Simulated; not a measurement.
# Dielectric response of CaF2 (111) films, part 3 of 3

How well do thin fluorite CaF2 (111) films screen a perpendicular field?

Plane-wave DFT, PBE, built-in PAW (the session's first sound run).

So far, equivalent conductor thickness p/(ε₀AE) (Å): step 6 (response with the atoms held, 6 atoms, units 2) 3.75; step 19 (12 atoms, units 4) 7.34; step 22 (12 atoms, units 4, ions relaxed) 12.0; step 27 (15 atoms, units 5) 9.14; step 30 (15 atoms, units 5, ions relaxed) 14.9.

### Step 31. Relaxing the film, 18 atoms, units 6

This step: plane-wave DFT, PBE, built-in PAW.

System of this step: CaF2 (111), 6 units. The cell holds 18 atoms: 12 F and 6 Ca. Cell: a = 3.861 Å, b = 3.861 Å, c = 35.338 Å, α = 90.0°, β = 90.0°, γ = 120.0°. It derives from CaF2 (fluorite CaF2). Vacuum lies along c.

File input.yaml:

```yaml
crystal:
  lattice:
    - [3.86080303, 0.0, 0.0]
    - [-1.93040151, 3.3435535, 0.0]
    - [0.0, 0.0, 35.3378285838]
  atoms:
    - { symbol: F, position: [0.66666667, 0.33333333, 0.2546845791] }
    - { symbol: Ca, position: [0.33333333, 0.66666667, 0.276985981] }
    - { symbol: F, position: [0.0, 0.0, 0.2992873829] }
    - { symbol: F, position: [0.33333333, 0.66666667, 0.3438901867] }
    - { symbol: Ca, position: [0.0, 0.0, 0.3661915886] }
    - { symbol: F, position: [0.66666667, 0.33333333, 0.3884929905] }
    - { symbol: F, position: [0.0, 0.0, 0.4330957943] }
    - { symbol: Ca, position: [0.66666667, 0.33333333, 0.4553971962] }
    - { symbol: F, position: [0.33333333, 0.66666667, 0.4776985981] }
    - { symbol: F, position: [0.66666667, 0.33333333, 0.5223014019] }
    - { symbol: Ca, position: [0.33333333, 0.66666667, 0.5446028038] }
    - { symbol: F, position: [0.0, 0.0, 0.5669042057] }
    - { symbol: F, position: [0.33333333, 0.66666667, 0.6115070095] }
    - { symbol: Ca, position: [0.0, 0.0, 0.6338084114] }
    - { symbol: F, position: [0.66666667, 0.33333333, 0.6561098133] }
    - { symbol: F, position: [0.0, 0.0, 0.7007126171] }
    - { symbol: Ca, position: [0.66666667, 0.33333333, 0.723014019] }
    - { symbol: F, position: [0.33333333, 0.66666667, 0.7453154209] }
kpoints:
  mp_grid: { grid: [12, 12, 1] }
hamiltonian:
  xc: pbe
scf:
  occupations: { method: fixed }
  convergence: { dr2_threshold: 1.0e-09 }
efield:
  axis: 3
  dipole_correction: true
  ramp_position: 0.97
  ramp_width: 0.06
relax:
  f_tol: 0.003
  max_steps: 100
output:
  write_potential: true
  write_density: true
  volumetric_format: npy
```

Command:

```console
dft run input.yaml --threads 4 --pin off --max-ram 16384MiB --backend cpu --events-out ev --progress --plain --runs-dir out
```

Run time: 1.9 min. Hardware: 4 threads of Arm Neoverse V1, shared host; peak memory 1.3 GiB.

Running mean over 3.152 Å of the planar mean; the ramp of the sawtooth is left out. The electron's electrostatic potential energy less the highest filled level by z:

| z (Å) | electron's electrostatic potential energy less the highest filled level (eV) |
| --- | --- |
| 4 | 8.15 |
| 5 | 8.15 |
| 6 | 8.13 |
| 7 | 7.50 |
| 8 | 4.24 |
| 9 | 0.709 |
| 10 | -0.0982 |
| 11 | -0.0268 |
| 12 | -0.105 |
| 13 | -0.215 |
| 14 | -0.0287 |
| 15 | -0.0416 |
| 16 | -0.226 |
| 17 | -0.0624 |
| 18 | -0.0262 |
| 19 | -0.197 |
| 20 | -0.0984 |
| 21 | -0.0208 |
| 22 | -0.142 |
| 23 | -0.160 |
| 24 | -0.0429 |
| 25 | -0.0463 |
| 26 | 0.0887 |
| 27 | 2.93 |
| 28 | 6.65 |
| 29 | 8.10 |
| 30 | 8.15 |
| 31 | 8.15 |

The relaxation took 6 steps and lowered the energy by 0.031 eV; the largest force on the free atoms ends at 1.7e-4 eV/Å.

The gap is 6.78 eV, with the valence edge 8.15 eV and the conduction edge 1.37 eV under the upper vacuum level.

### Step 32. Comparing the runs

Times are for 4 threads of Arm Neoverse V1, shared host. The series side by side:

| no. | units | gap by band count (eV) | ionisation energy, upper face (eV) | electron affinity, upper face (eV) | time | memory (GiB) |
| --- | --- | --- | --- | --- | --- | --- |
| 1 | 2 | 6.617 | 8.105 | 1.488 | 11 s | 0.57 |
| 2 | 3 | 6.700 | 8.134 | 1.434 | 26 s | 0.73 |
| 3 | 4 | 6.744 | 8.143 | 1.400 | 45 s | 0.90 |
| 4 | 5 | 6.766 | 8.147 | 1.382 | 73 s | 1.1 |
| 5 | 6 | 6.779 | 8.152 | 1.373 | 1.9 min | 1.3 |

The valence density, planar mean (2) oscillates, so the rows of the table below give means over windows of 1.42 Å about each position, cut where the curve ends. Its maxima inside the range that stand out by 2 % of the span (Å: e/Å³): 9.1: 0.785, 9.8: 0.747, 10.5: 0.797, 12.2: 0.797, 12.9: 0.747, 13.6: 0.785. Its minima: 9.4: 0.702, 10.1: 0.709, 11.4: 0.156, 12.6: 0.709, 13.4: 0.702.

The runs together. The valence density, planar mean by z; means over each step:

```
z (Å)  2 (e/Å³)  3 (e/Å³)  4 (e/Å³)  5 (e/Å³)  6 (e/Å³)
 4.97    3.2e-6    3.7e-6    4.0e-6    4.5e-6    4.9e-6
 6.39    3.3e-4    3.8e-4    4.0e-4    4.6e-4    5.1e-4
 7.81    0.0548    0.0641    0.0716    0.0807    0.0886
 9.23     0.687     0.694     0.702     0.709     0.715
10.65     0.566     0.553     0.541     0.529     0.517
12.07     0.563     0.569     0.582     0.595     0.607
13.49     0.690     0.689     0.680     0.669     0.658
14.91    0.0568     0.436     0.436     0.449     0.459
16.33    3.4e-4     0.735     0.741     0.742     0.740
17.75    3.3e-6     0.187     0.375     0.364     0.367
19.17         0   0.00111     0.737     0.744     0.745
20.59         0    1.0e-5     0.368     0.420     0.407
22.01         0         0   0.00399     0.700     0.705
```

### Step 33. Single point on the relaxed film, 18 atoms, units 6

File input.yaml:

```yaml
crystal:
  lattice:
    - [3.8608030283, -2.9e-09, 0.0]
    - [-1.9304015116, 3.3435535029, 0.0]
    - [0.0, 0.0, 35.3378285838]
  atoms:
    - { symbol: F, position: [0.6666666667, 0.3333333333, 0.2496473835] }
    - { symbol: Ca, position: [0.3333333333, 0.6666666667, 0.2730958762] }
    - { symbol: F, position: [0.0, 0.0, 0.2960900776] }
    - { symbol: F, position: [0.3333333333, 0.6666666667, 0.3405632196] }
    - { symbol: Ca, position: [0.0, 0.0, 0.3635986168] }
    - { symbol: F, position: [0.6666666667, 0.3333333333, 0.386506081] }
    - { symbol: F, position: [0.0, 0.0, 0.4316428796] }
    - { symbol: Ca, position: [0.6666666667, 0.3333333333, 0.4545439151] }
    - { symbol: F, position: [0.3333333333, 0.6666666667, 0.4774529716] }
    - { symbol: F, position: [0.6666666667, 0.3333333333, 0.5225470275] }
    - { symbol: Ca, position: [0.3333333333, 0.6666666667, 0.5454560855] }
    - { symbol: F, position: [0.0, 0.0, 0.5683571197] }
    - { symbol: F, position: [0.3333333333, 0.6666666667, 0.6134939184] }
    - { symbol: Ca, position: [0.0, 0.0, 0.6364013838] }
    - { symbol: F, position: [0.6666666667, 0.3333333333, 0.6594367801] }
    - { symbol: F, position: [0.0, 0.0, 0.7039099224] }
    - { symbol: Ca, position: [0.6666666667, 0.3333333333, 0.7269041245] }
    - { symbol: F, position: [0.3333333333, 0.6666666667, 0.750352617] }
kpoints:
  mp_grid: { grid: [12, 12, 1] }
hamiltonian:
  xc: pbe
scf:
  occupations: { method: fixed }
  convergence: { dr2_threshold: 1.0e-09 }
efield:
  axis: 3
  dipole_correction: true
  ramp_position: 0.97
  ramp_width: 0.06
output:
  eigenvalues: true
  dos: { projected: true, e_range: [-7, 7] }
  write_potential: true
  write_density: true
  volumetric_format: npy
checkpoint:
  write: end6.run
  compress: false
  write_wavefunctions: false
```

Elapsed: 35 s, on 4 threads; peak memory 1.5 GiB.

Running mean over 3.152 Å of the planar mean; the ramp of the sawtooth is left out. Table of electron's electrostatic potential energy less the highest filled level by z:

```csv
z (Å),electron's electrostatic potential energy less the highest filled level (eV)
4,8.15
5,8.15
6,8.13
7,7.50
8,4.24
9,0.709
10,-0.0983
11,-0.0269
12,-0.105
13,-0.215
14,-0.0292
15,-0.0422
16,-0.227
17,-0.0632
18,-0.0269
19,-0.198
20,-0.0991
21,-0.0213
22,-0.143
23,-0.160
24,-0.0431
25,-0.0464
26,0.0887
27,2.93
28,6.65
29,8.10
30,8.15
31,8.15
```

The gap is 6.78 eV, with the valence edge 8.15 eV and the conduction edge 1.37 eV under the upper vacuum level.

### Step 34. Atoms held, 18 atoms, units 6, field 0.05 V/Å

input.yaml: that of step 33 with these lines changed.

```diff
@@ -30,3 +30,3 @@
   occupations: { method: fixed }
-  convergence: { dr2_threshold: 1.0e-09 }
+  convergence: { dr2_threshold: 1.0e-10 }
 efield:
@@ -36,5 +36,4 @@
   ramp_width: 0.06
+  amplitude: 0.05
 output:
-  eigenvalues: true
-  dos: { projected: true, e_range: [-7, 7] }
   write_potential: true
@@ -42,5 +41 @@
   volumetric_format: npy
-checkpoint:
-  write: end6.run
-  compress: false
-  write_wavefunctions: false
```

It took 39 s on 4 threads; peak memory 1.5 GiB; 2.6 min of CPU time.

The dipole is 0.0390 e·Å, and the gap on the mesh 6.392 eV.

### Step 35. Atoms held, 18 atoms, units 6, field -0.05 V/Å

input.yaml: that of step 34 with these lines changed.

```diff
@@ -36,3 +36,3 @@
   ramp_width: 0.06
-  amplitude: 0.05
+  amplitude: -0.05
 output:
```

Run time: 39 s. Hardware: 4 threads; peak memory 1.5 GiB.

The dipole is -0.0390 e·Å, and the gap on the mesh 6.392 eV.

### Step 36. Response with the atoms held, 18 atoms, units 6

This step: plane-wave DFT, PBE, built-in PAW; response to a field along the normal, atoms held.

Local field over the applied field, running mean. From the potentials at -0.05 and 0.05 V/Å; running mean over 3.152 Å, taken twice. Local field over applied field against z:

```
z (Å)  local field over applied field
    4                           0.967
    5                           0.992
    6                           0.953
    7                           0.856
    8                           0.709
    9                           0.564
   10                           0.473
   11                           0.440
   12                           0.438
   13                           0.440
   14                           0.441
   15                           0.442
   16                           0.442
   17                           0.442
   18                           0.442
   19                           0.442
   20                           0.442
   21                           0.442
   22                           0.440
   23                           0.439
   24                           0.438
   25                           0.457
   26                           0.526
   27                           0.656
   28                           0.810
   29                           0.927
   30                           0.984
   31                           0.998
```

The induced dipole is that of a conductor 10.93 Å thick.

### Step 37. Electronic ε from the series

This step: plane-wave DFT, PBE, built-in PAW; permittivity from the thickness series, atoms held.

Each added layer adds t(1 − 1/ε) to the dipole term, so the slope against thickness gives ε without a choice of where the film ends.

This step gave:

```
slope                : 0.5582
intercept of the fit : 1.051 Å
ε of the interior    : 2.263
```

Table of equivalent conductor thickness by distance between the outer atoms:

```csv
distance between the outer atoms (Å),equivalent conductor thickness (Å)
4.84,3.75
8.05,5.55
11.27,7.34
14.48,9.13
17.69,10.9
```

By hand, from the thinnest and the thickest film: slope = (10.929 − 3.754) / (17.694 − 4.838) = 0.558, so ε = 1/(1 − 0.558) = 2.26.

### Step 38. Static ε from the series

This step: plane-wave DFT, PBE, built-in PAW; permittivity from the thickness series, atoms relaxed.

The same fit for the relaxed films. The nearer its slope lies to 1, the more ε hangs on small errors.

This step gave:

```yaml
slope: 0.8906
intercept_of_the_fit: 1.975 Å
eps_of_the_interior: 9.143
```

Table of equivalent conductor thickness by distance between the outer atoms:

```
distance between the outer atoms (Å)  equivalent conductor thickness (Å)
                                4.84                                6.29
                               11.27                                12.0
                               14.48                                14.9
```

By hand, from the thinnest and the thickest film: slope = (14.872 − 6.286) / (14.481 − 4.840) = 0.891, so ε = 1/(1 − 0.891) = 9.14. One nm of such a film has the capacitance of 3.9/9.14 = 0.43 nm of SiO₂ (its equivalent oxide thickness).

### Step 39. The bulk crystal

This step: plane-wave DFT, PBE, built-in PAW.

System of this step: fluorite CaF2. The structure is cubic, space group Fm-3m (No. 225). The conventional cell has a = 5.460 Å, b = 5.460 Å, c = 5.460 Å, α = 90.00°, β = 90.00°, γ = 90.00°. Nearest to Ca lie 8 F at 2.36 Å. Nearest to F lie 4 Ca at 2.36 Å. Farther neighbours and most contacts between anions are not listed.

Band edges are better read in the bulk than in a thin slab, where confinement and surface states shift them. The bulk run gives them against its mean potential.

File input.yaml:

```yaml
crystal:
  lattice:
    - [0.0, 2.73, 2.73]
    - [2.73, 0.0, 2.73]
    - [2.73, 2.73, 0.0]
  atoms:
    - { symbol: Ca, position: [0.0, 0.0, 0.0] }
    - { symbol: F, position: [0.25, 0.25, 0.25] }
    - { symbol: F, position: [0.75, 0.75, 0.75] }
kpoints:
  mp_grid: { grid: [10, 10, 10] }
  band_path: { path: [VBM, CBM], npoints: 1 }
hamiltonian:
  xc: pbe
scf:
  occupations: { method: fixed }
  convergence: { dr2_threshold: 1.0e-09 }
output:
  eigenvalues: true
checkpoint:
  write: bulk.run
  compress: false
  write_wavefunctions: false
```

Elapsed: 0.99 s, on 4 threads; peak memory 0.29 GiB.

This step gave:

```
gap on the k-mesh                  : 7.308 eV
gap along the path                 : 7.308 eV
smallest direct gap along the path : 7.562 eV
gap, the smaller of path and mesh  : 7.308 eV
```

The gap is 7.31 eV.

### Step 40. Band edges against the vacuum, levels PBE

This step: plane-wave DFT, PBE, built-in PAW; band edges against the vacuum, bulk levels by PBE.

System of this step: CaF2 (111), 6 units. The cell holds 18 atoms: 12 F and 6 Ca. Its edges and angles: a = 3.861 Å, b = 3.861 Å, c = 35.338 Å, α = 90.0°, β = 90.0°, γ = 120.0°. It derives from CaF2 (fluorite CaF2). Vacuum lies along c.

The averaged potential in the middle of the thickest slab ties the bulk's levels to the vacuum level.

File align.yaml:

```yaml
surface:
  bulk: { run: bulk.run }
  slab: { run: end6.run, axis: 3 }
  face: plus
  period: 3.15233
```

Command:

```console
dft align-bands align.yaml -- --threads 4 --pin off
```

Run time: 2.5 s. Hardware: 4 threads.

Numbers from this step:

| Item | Value |
| --- | --- |
| ionisation energy | 8.109 eV |
| electron affinity | 0.8018 eV |
| slab level shift | -0.04257 eV |

Check by hand: ionisation energy less affinity, 8.11 − (0.80) = 7.31 eV, is the bulk gap at this level.

The program warns that the averaged potential varies by 0.21 eV in the slab's middle, which these edges carry as an error.

### Step 41. The bulk with HSE06, k-mesh 6×6×6

This step: plane-wave DFT, HSE06, built-in PAW.

System of this step: fluorite CaF2. Symmetry: Fm-3m, No. 225, cubic system. The conventional cell has a = 5.460 Å, b = 5.460 Å, c = 5.460 Å, α = 90.00°, β = 90.00°, γ = 90.00°. Nearest to Ca lie 8 F at 2.36 Å. Nearest to F lie 4 Ca at 2.36 Å. Farther neighbours and most contacts between anions are not listed.

A hybrid functional removes part of the gap error, and is affordable in the small bulk cell.

input.yaml, the sections that differ from step 39:

```yaml
kpoints:
  mp_grid: { grid: [6, 6, 6] }
hamiltonian:
  xc: hse06
scf:
  occupations: { method: fixed }
  convergence: { dr2_threshold: 1.0e-08 }
checkpoint:
  write: bulk-hse.run
  compress: false
  write_wavefunctions: false
# crystal, output: as in step 39
```

Command:

```console
dft run input.yaml --threads 4 --pin off --max-ram 16384MiB --backend cpu --events-out ev --progress --plain --runs-dir out
```

Wall time 5 s (4 threads); peak memory 1 GiB; 16 s of CPU time.

Numbers from this step:

| Quantity | Value |
| --- | --- |
| gap on the k-mesh | 9.376 eV |

The gap is 9.38 eV.

### Step 42. Band edges against the vacuum, levels HSE06

This step: plane-wave DFT, PBE, built-in PAW; band edges against the vacuum, bulk levels by HSE06.

System of this step: CaF2 (111), 6 units. The cell holds 18 atoms: 12 F and 6 Ca. Its edges and angles: a = 3.861 Å, b = 3.861 Å, c = 35.338 Å, α = 90.0°, β = 90.0°, γ = 120.0°. It derives from CaF2 (fluorite CaF2). Vacuum lies along c.

The same line-up with the hybrid's levels.

File align.yaml:

```yaml
surface:
  bulk: { run: bulk.run, levels_from: { run: bulk-hse.run } }
  slab: { run: end6.run, axis: 3 }
  face: plus
  period: 3.15233
```

Command:

```console
dft align-bands align.yaml -- --threads 4 --pin off
```

It took 0.08 s on 4 threads.

Numbers from this step:

```yaml
ionisation_energy: 9.721 eV
electron_affinity: 0.3441 eV
```

Check by hand: ionisation energy less affinity, 9.72 − (0.34) = 9.38 eV, is the bulk gap at this level.

The program warns that the averaged potential varies by 0.21 eV in the slab's middle, which these edges carry as an error.

### Step 43. Varying the input: crystal.symmetry = {"detect": false}

This step: plane-wave DFT, PBE, built-in PAW.

System of this step: CaF2 (111), 2 units. The cell holds 6 atoms: 4 F and 2 Ca. Its edges and angles: a = 3.861 Å, b = 3.861 Å, c = 22.728 Å, α = 90.0°, β = 90.0°, γ = 120.0°. It derives from CaF2 (fluorite CaF2). Vacuum lies along c.

A run with a changed input: it repeats the earlier run at 0.05 V/Å, 2 units with crystal.symmetry to detect: false.

File input.yaml:

```yaml
crystal:
  lattice:
    - [3.8608030283, -2.9e-09, 0.0]
    - [-1.9304015116, 3.3435535029, 0.0]
    - [0.0, 0.0, 22.7284987047]
  atoms:
    - { symbol: F, position: [0.6666666667, 0.3333333333, 0.3935778194] }
    - { symbol: Ca, position: [0.3333333333, 0.6666666667, 0.4299850704] }
    - { symbol: F, position: [0.0, 0.0, 0.465935651] }
    - { symbol: F, position: [0.3333333333, 0.6666666667, 0.5340643439] }
    - { symbol: Ca, position: [0.0, 0.0, 0.5700149327] }
    - { symbol: F, position: [0.6666666667, 0.3333333333, 0.6064221826] }
  symmetry: { detect: false }
kpoints:
  mp_grid: { grid: [12, 12, 1] }
hamiltonian:
  xc: pbe
scf:
  occupations: { method: fixed }
  convergence: { dr2_threshold: 1.0e-10 }
efield:
  axis: 3
  dipole_correction: true
  ramp_position: 0.97
  ramp_width: 0.06
  amplitude: 0.05
output:
  write_potential: true
  write_density: true
  volumetric_format: npy
```

Command:

```console
dft run input.yaml --threads 4 --pin off --max-ram 16384MiB --backend cpu --events-out ev --progress --plain --runs-dir out
```

Run time: 22 s. Hardware: 4 threads; peak memory 0.96 GiB.

This step gave:

- gap on the k-mesh: 6.584 eV
- dipole along the normal: 0.01339 e·Å

```
                     quantity  this run  earlier run  difference
dipole along the normal (e·Å)   0.01339      0.01339      1.2e-8
       gap on the k-mesh (eV)     6.584        6.584     -4.0e-7
```

Nothing in the table moves by 0.01 in its unit (for the dipole 0.5 % and 5e-5 e·Å).

### Step 44. Varying the input: hamiltonian.dispersion = "d4"

This step: plane-wave DFT, PBE, built-in PAW, but for the change named below.

Another changed input: it repeats the earlier run at 0.05 V/Å, 2 units with hamiltonian.dispersion to d4.

input.yaml: that of step 43 with these lines changed.

```diff
@@ -12,3 +12,2 @@
     - { symbol: F, position: [0.6666666667, 0.3333333333, 0.6064221826] }
-  symmetry: { detect: false }
 kpoints:
@@ -17,2 +16,3 @@
   xc: pbe
+  dispersion: d4
 scf:
```

Elapsed: 6 s, on 4 threads; peak memory 0.57 GiB; 23 s of CPU time.

```csv
quantity,this run,earlier run,difference
dipole along the normal (e·Å),0.01339,0.01339,0
gap on the k-mesh (eV),6.584,6.584,0
```

Nothing in the table moves by 0.01 in its unit (for the dipole 0.5 % and 5e-5 e·Å).

### Step 45. Results

| Item | Value |
| --- | --- |
| electronic ε from the thickness series | 2.26 |
| static ε from the thickness series | 9.14 |
| local electronic ε, middle of 6 units | 2.26 |
| ionisation energy, levels by PBE | 8.11 eV |
| electron affinity, levels by PBE | 0.802 eV |
| ionisation energy, levels by HSE06 | 9.72 eV |
| electron affinity, levels by HSE06 | 0.344 eV |

The films give an electronic ε of 2.26 and a static ε of 9.14. The slope of the series and the field inside the thickest film give 2.26 and 2.26, in agreement. Ions raise ε from 2.26 to 9.14. HSE06 levels deepen the valence edge by 1.61 eV on the same PBE surface dipole. The alignment warns that the averaged potential still varies by 0.21 eV in the slab's middle, which the band edges carry as an error. The in-plane lattice constants are held at typed bulk values. Semilocal functionals tend to overestimate the electronic ε a little.

Comparison with the measured values:

| quantity | measured | PBE, slope of the films |
| --- | --- | --- |
| static dielectric constant (real relative permittivity at 29.25 GHz, 15 K) | 6.483 | 9.14 (+41.0 %) |

Measured values from arxiv:1209.0110 (2012).

How well it matches: The static dielectric constant is off by +41.0 %: a clear miss. The grades are ours: good and fair within 10 and 25 % for the static dielectric constant. For static dielectric constant the calculation has a static lattice, without zero-point motion or thermal motion (measured at up to 15 K).

[Logs are printed without paths, hosts, clocks, repeated set-up lines and the standing remarks that a program may print on its own settings, such as how far it seeks lower states.]

[Hosts, paths, dates, database ids (printed as entryN), source tags and the programs' standing remarks are cut or masked in the printed files.]

[Maps of the electrostatic potential energy from the program leave out the sawtooth potential of an applied field or a dipole correction, so their vacuum need not be flat; planar profiles and work functions include it.]
